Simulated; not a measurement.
**HgSe (F-43m): thermal expansion under pressure**

Aim: how pressure changes the thermal expansion of HgSe.

Main program and level: unnamed code; DFT RPBE, scalar-relativistic, plane waves, PAW.

Report form: the programs' logs are mostly left out.

## Step 1: The starting structure

Symmetry: F-43m, No. 216, cubic system. The conventional cell has a = 6.078 Å, b = 6.078 Å, c = 6.078 Å, α = 90.00°, β = 90.00°, γ = 90.00°. Nearest to Hg lie 4 Se at 2.63 Å. Nearest to Se lie 4 Hg at 2.63 Å. Farther neighbours and most contacts between anions are not listed.

Coordinates:

```cif
data_structure
_symmetry_space_group_name_H-M 'F-43m'
_symmetry_Int_Tables_number 216
_cell_length_a 6.0780
_cell_length_b 6.0780
_cell_length_c 6.0780
_cell_angle_alpha 90.000
_cell_angle_beta 90.000
_cell_angle_gamma 90.000
_cell_volume 224.53
loop_
_atom_site_label
_atom_site_type_symbol
_atom_site_symmetry_multiplicity
_atom_site_Wyckoff_symbol
_atom_site_fract_x
_atom_site_fract_y
_atom_site_fract_z
_atom_site_occupancy
Hg1 Hg 4 a 0.00000 0.00000 0.00000 1
Se1 Se 4 d 0.25000 0.25000 0.75000 1
```

## Step 2: A first coarse run

A cheap single point shows whether the cell is a metal or an insulator and how far it is from rest; that sets the k-mesh and the occupations of what follows.

Contents of input.yaml:

```yaml
crystal:
  lattice:
    - [0.0, 3.039, 3.039]
    - [3.039, 0.0, 3.039]
    - [3.039, 3.039, 0.0]
  atoms:
    - { symbol: Hg, position: [0.0, 0.0, 0.0] }
    - { symbol: Se, position: [0.25, 0.25, 0.25] }
kpoints:
  mp_grid: { grid: [6, 6, 6] }
hamiltonian:
  xc: rpbe
scf:
  occupations: { method: gaussian, width: 0.1 }
  lower_state_search: "off"
output:
  forces: true
  stress: true
  eigenvalues: true
```

The run is started by

```
$ dft run input.yaml --threads 8 --pin off --max-ram 16384MiB --backend cpu --events-out ev --progress --plain --runs-dir out
```

The job ended after 1.1 s (8 threads of Arm Neoverse V2, shared host; peak memory 0.37 GiB).

Numbers from this step:

| Quantity | Value |
| --- | --- |
| pressure | 6.772 GPa |
| volume per atom | 28.07 Å³/atom |
| gap on the k-mesh | 0 eV |

The start is under 6.8 GPa at this level and looks like a metal on this mesh.

## Step 3: Relaxation

The vibrations must be taken about the equilibrium of this functional, not about the starting cell, so the structure is relaxed.

input.yaml: that of step 2 with these lines changed.

```diff
@@ -9,3 +9,3 @@
 kpoints:
-  mp_grid: { grid: [6, 6, 6] }
+  mp_grid: { grid: [12, 12, 12] }
 hamiltonian:
@@ -19 +19,6 @@
   eigenvalues: true
+relax:
+  adjacent_minimum: "off"
+  f_tol: 0.005
+  max_steps: 80
+  cell: { stress_tol: 0.05 }
```

It took 5.4 s on 8 threads; peak memory 0.52 GiB.

Relaxation path:

```csv
step,energy less that of the first step (eV),largest force component (eV/Å),pressure (GPa),volume (Å³)
1,0.0000,0.0000,6.72,56.13
2,-0.1449,0.0000,-0.33,64.75
3,-0.1456,0.0000,-0.08,64.29
4,-0.1456,0.0000,0.00,64.16
5*,-0.1466,0.0000,-0.02,64.16
```

Relaxation steps marked * repeat the geometry before them on a plane-wave basis chosen anew for their cell, so energy and pressure can jump there.

Forces are held to the 24 operations that the run works with; a distortion that breaks them can't arise in this run.

```csv
"conventional cell, symmetrised",before,after,change
a (Å),6.078,6.355,+4.6 %
b (Å),6.078,6.355,+4.6 %
c (Å),6.078,6.355,+4.6 %
volume (Å³/atom),28.07,32.08,+14.3 %
```

Final coordinates:

```
Hg Se
1.0
     0.00000    3.17744    3.17744
     3.17744    0.00000    3.17744
     3.17744    3.17744    0.00000
Hg Se
1 1
Direct
  0.00000 0.00000 0.00000
  0.25000 0.25000 0.25000
```

This step gave:

* pressure: -0.01623 GPa
* volume per atom: 32.08 Å³/atom

The relaxation ends with a pressure of -0.02 GPa.

## Step 4: A second relaxation

The relaxation is run once more from where the first one ended, as the script does after a large change of volume or of the gap, with mesh and occupations reviewed.

input.yaml, the sections that differ from step 3:

```yaml
crystal:
  lattice:
    - [0.0, 3.1774436771, 3.1774436771]
    - [3.1774436771, 0.0, 3.1774436771]
    - [3.1774436771, 3.1774436771, 0.0]
  atoms:
    - { symbol: Hg, position: [0.0, 0.0, 0.0] }
    - { symbol: Se, position: [0.25, 0.25, 0.25] }
output:
  forces: true
  stress: true
  eigenvalues: true
  write_density: true
  write_potential: true
  elf: true
  volumetric_format: npy
# kpoints, hamiltonian, scf, relax: as in step 3
```

The job ended after 3.4 s (8 threads; peak memory 0.53 GiB).

Little changed from the start: no atom moved by 0.005 Å and no cell edge by 0.1 %.

Valence density in the ac plane of a cell with a along [110], b along [-110] and c along [001] of the cube at fractional y = 0.000, with atoms of Hg and Se within 0.2 Å of it. It is the smooth field of the valence electrons, not physical close to the nuclei.

Ten steps, logarithmic in the rise over the least value, from '_' (0 e/Å³) to '@' (29 e/Å³), each cell a mean:
```
%%##==..............==##%%##++::............::++##
**++::....::::::....::++**++--::..::::::::..::==++
::::....::==**==::....::::::....::--++++--::....::
____..::==%%@@##--::..________..::**@@@@++::..____
______..==%%@@%%--..__________..::**@@@@++::..____
______..::==**==::..____________..--++++--..______
________..::::::..______________....::::....______
__________......____________________....__________
__________________________________________________
__________________________________________________
__________________________________________________
__________________________________________________
__________________________________________________
....__________________......____________________..
==--..______________..--====::..____________..::==
##**--..__________..--**##**==::____________::++**
%%##==..__________..==##%%%%**--..________..--**%%
```
Columns run along a (9.0 Å), rows up along c (6.4 Å), edges of the conventional cell, whose origin can differ from the input's. Atoms in or near the plane, at fractional coordinates: Hg at (0.50, 0.00), Hg at (0.00, 0.00), Se at (0.75, 0.75), Se at (0.25, 0.75).

ELF in the ac plane of a cell with a along [110], b along [-110] and c along [001] of the cube at fractional y = 0.000, with atoms of Hg and Se within 0.2 Å of it. It is the smooth field of the valence electrons, not physical close to the nuclei.

Values, 9 rows by 16 columns, each cell a mean:
```
0.54 0.36 0.35 0.63 0.66 0.44 0.31 0.50 0.54 0.36 0.35 0.63 0.66 0.44 0.31 0.50
0.28 0.31 0.69 0.65 0.57 0.75 0.40 0.26 0.28 0.31 0.69 0.65 0.57 0.75 0.40 0.26
0.10 0.39 0.74 0.55 0.44 0.74 0.54 0.14 0.10 0.39 0.74 0.55 0.44 0.74 0.54 0.14
0.02 0.21 0.56 0.72 0.73 0.63 0.32 0.05 0.02 0.21 0.56 0.72 0.73 0.63 0.32 0.05
0.00 0.03 0.13 0.27 0.29 0.18 0.05 0.01 0.00 0.03 0.13 0.27 0.29 0.18 0.05 0.01
0.02 0.01 0.01 0.02 0.02 0.01 0.01 0.02 0.02 0.01 0.01 0.02 0.02 0.01 0.01 0.02
0.12 0.09 0.03 0.01 0.01 0.02 0.07 0.12 0.12 0.09 0.03 0.01 0.01 0.02 0.07 0.12
0.35 0.29 0.17 0.04 0.02 0.12 0.27 0.34 0.35 0.29 0.17 0.04 0.02 0.12 0.27 0.34
0.59 0.43 0.24 0.16 0.17 0.20 0.37 0.54 0.59 0.43 0.24 0.16 0.17 0.20 0.37 0.54
```
Columns run along a (9.0 Å), rows up along c (6.4 Å), edges of the conventional cell, whose origin can differ from the input's. Atoms in or near the plane, at fractional coordinates: Hg at (0.50, 0.00), Hg at (0.00, 0.00), Se at (0.75, 0.75), Se at (0.25, 0.75).

Electrostatic potential energy in the ac plane of a cell with a along [110], b along [-110] and c along [001] of the cube at fractional y = 0.000, with atoms of Hg and Se within 0.2 Å of it. With pseudopotentials it is smooth inside the atoms' cores, unlike the true potential.

Values in eV, 9 rows by 16 columns, each cell a mean:
```
-35 -15   6   4   3   7  -6 -32 -35 -15   6   4   3   7  -6 -32
  0   6  -1  -8  -7  -6   6   2   0   6  -1  -8  -7  -6   6   2
 11  10  -3  -6  -3  -8   8  11  11  10  -3  -6  -3  -8   8  11
 12  11   8  -1  -2   5  11  12  12  11   8  -1  -2   5  11  12
 12  12  11  11  11  11  12  12  12  12  11  11  11  11  12  12
 12  12  12  12  11  12  12  12  12  12  12  12  11  12  12  12
 10  11  11  12  12  11  11  10  10  11  11  12  12  11  11  10
 -8   3  10  11  11  11   6  -6  -8   3  10  11  11  11   6  -6
-37 -20   7  11  11   9  -9 -36 -37 -20   7  11  11   9  -9 -36
```
Columns run along a (9.0 Å; values clipped at the 3rd and 97th percentile), rows up along c (6.4 Å), edges of the conventional cell, whose origin can differ from the input's. Atoms in or near the plane, at fractional coordinates: Hg at (0.50, 0.00), Hg at (0.00, 0.00), Se at (0.75, 0.75), Se at (0.25, 0.75).

## Step 5: Relaxing to small residual forces and stress

The thresholds are tightened for a last relaxation ahead of the phonons, and where mesh or smearing change with them the cell follows.

input.yaml, the sections that differ from step 4:

```yaml
scf:
  occupations: { method: methfessel_paxton, width: 0.2 }
  lower_state_search: "off"
output:
  forces: true
  stress: true
  eigenvalues: true
relax:
  adjacent_minimum: "off"
  f_tol: 0.001
  max_steps: 60
  cell: { stress_tol: 0.01 }
# crystal, kpoints, hamiltonian: as in step 4
```

Elapsed: 3.7 s, on 8 threads; peak memory 0.52 GiB; 25 s of CPU time.

Little changed from the start: no atom moved by 0.005 Å and no cell edge by 0.1 %.

This step gave:

```
pressure        : 0.005413 GPa
volume per atom : 32.06 Å³/atom
```

The residual pressure is 0.0054 GPa, small enough for phonons.

## Step 6: Relaxation under pressure, pressure 2 GPa

The study at pressure needs a start near its own equilibrium, so the cell is first relaxed to that pressure.

input.yaml, the sections that differ from step 5:

```yaml
crystal:
  lattice:
    - [0.0, 3.176664704, 3.176664704]
    - [3.176664704, 0.0, 3.176664704]
    - [3.176664704, 3.176664704, 0.0]
  atoms:
    - { symbol: Hg, position: [0.0, 0.0, 0.0] }
    - { symbol: Se, position: [0.25, 0.25, 0.25] }
relax:
  adjacent_minimum: "off"
  f_tol: 0.001
  max_steps: 60
  cell: { stress_tol: 0.05, p_target: 2.0 }
# kpoints, hamiltonian, scf, output: as in step 5
```

Run time: 6 s. Hardware: 8 threads; peak memory 0.53 GiB.

Step by step:

```csv
step,energy less that of the first step (eV),largest force component (eV/Å),pressure (GPa),volume (Å³)
1,0.0000,0.0000,0.01,64.11
2,0.0376,0.0000,3.03,59.76
3,0.0162,0.0000,1.91,61.17
4,0.0177,0.0000,2.00,61.05
5*,0.0182,0.0000,2.00,61.05
```

Relaxation steps marked * repeat the geometry before them on a plane-wave basis chosen anew for their cell, so energy and pressure can jump there.

Forces are held to the 24 operations that the run works with; a distortion that breaks them can't arise in this run.

```csv
"conventional cell, symmetrised",before,after,change
a (Å),6.353,6.251,-1.6 %
b (Å),6.353,6.251,-1.6 %
c (Å),6.353,6.251,-1.6 %
volume (Å³/atom),32.06,30.53,-4.8 %
```

The relaxed structure:

```
Hg Se
1.0
     0.00000    3.12532    3.12532
     3.12532    0.00000    3.12532
     3.12532    3.12532    0.00000
Hg Se
1 1
Direct
  0.00000 0.00000 0.00000
  0.25000 0.25000 0.25000
```

Numbers from this step:

```
pressure        : 2.000 GPa
volume per atom : 30.53 Å³/atom
```

## Step 7: Phonons on strained cells

Thermal expansion follows from how the free energy of the vibrations (and of the electrons in a metal) changes with strain, so the program makes strained cells, their phonons and a fit in one run.

input.yaml, the sections that differ from step 6:

```yaml
crystal:
  lattice:
    - [0.0, 3.1253201244, 3.1253201244]
    - [3.1253201244, 0.0, 3.1253201244]
    - [3.1253201244, 3.1253201244, 0.0]
  atoms:
    - { symbol: Hg, position: [0.0, 0.0, 0.0] }
    - { symbol: Se, position: [0.25, 0.25, 0.25] }
output:
  eigenvalues: true
phonons:
  method: dfpt
  qmesh: [4, 4, 4]
  temperatures: { t_max: 800.0, t_step: 50 }
  thermal_expansion: { pressure: 2.0 }
# kpoints, hamiltonian, scf: as in step 6
# relax: removed
```

Wall time 32 min (8 threads); peak memory 5.3 GiB.

Numbers from this step:

```yaml
pressure: 1.996 GPa
volume_expansion_coefficient_at_298_k: 10.27 1e-6/K
c_p_at_298_k: 24.40 J/mol-atom/K
entropy_at_298_k: 52.54 J/mol-atom/K
isothermal_bulk_modulus_at_298_k: 37.36 GPa
grueneisen_parameter_at_298_k: 0.2903
volume_at_298_k: 30.63 Å³/atom
principal_linear_expansion_coefficients_at_298_k: 3.424, 3.424, 3.424 1e-6/K
```

Strained cells of the study; zero-point energy where phonons were solved; the pressures are stresses at a fixed cutoff and can carry an offset from the finite basis. Expansion cells, by row:

```csv
cell,|a| (Å),|b| (Å),|c| (Å),V (Å³/atom),E - E_lowest (meV/atom),"pressure, compression positive (GPa)",gap (eV),zero-point energy (meV/atom)
1,4.42,4.42,4.42,30.53,7.973,1.983,1.78e-15,-
2,4.455,4.455,4.455,31.27,1.214,0.949,1.78e-15,-
3,4.385,4.385,4.385,29.81,19.51,3.144,1.78e-15,-
4,4.42,4.42,4.42,30.53,7.901,1.975,2.67e-15,17.58
5,4.442,4.442,4.442,30.99,3.156,1.313,8.88e-16,17.2
6,4.43,4.43,4.43,30.75,5.459,1.66,-,17.4
7,4.451,4.451,4.451,31.18,1.764,1.062,8.88e-16,17.04
8,4.376,4.376,4.376,29.63,23.09,3.448,1.78e-15,-
9,4.398,4.398,4.398,30.08,14.52,2.685,8.88e-16,-
10,4.467,4.467,4.467,31.51,0,0.64,1.42e-14,-
```

(Continued in part 2 of 2.)

[Logs are printed without paths, hosts, clocks, repeated set-up lines and the standing remarks that a program may print on its own settings, such as how far it seeks lower states.]

[Hosts, paths, dates, database ids (printed as entryN), source tags and the programs' standing remarks are cut or masked in the printed files.]

[A step with changed settings may run another functional than the one named; its input shows which.]
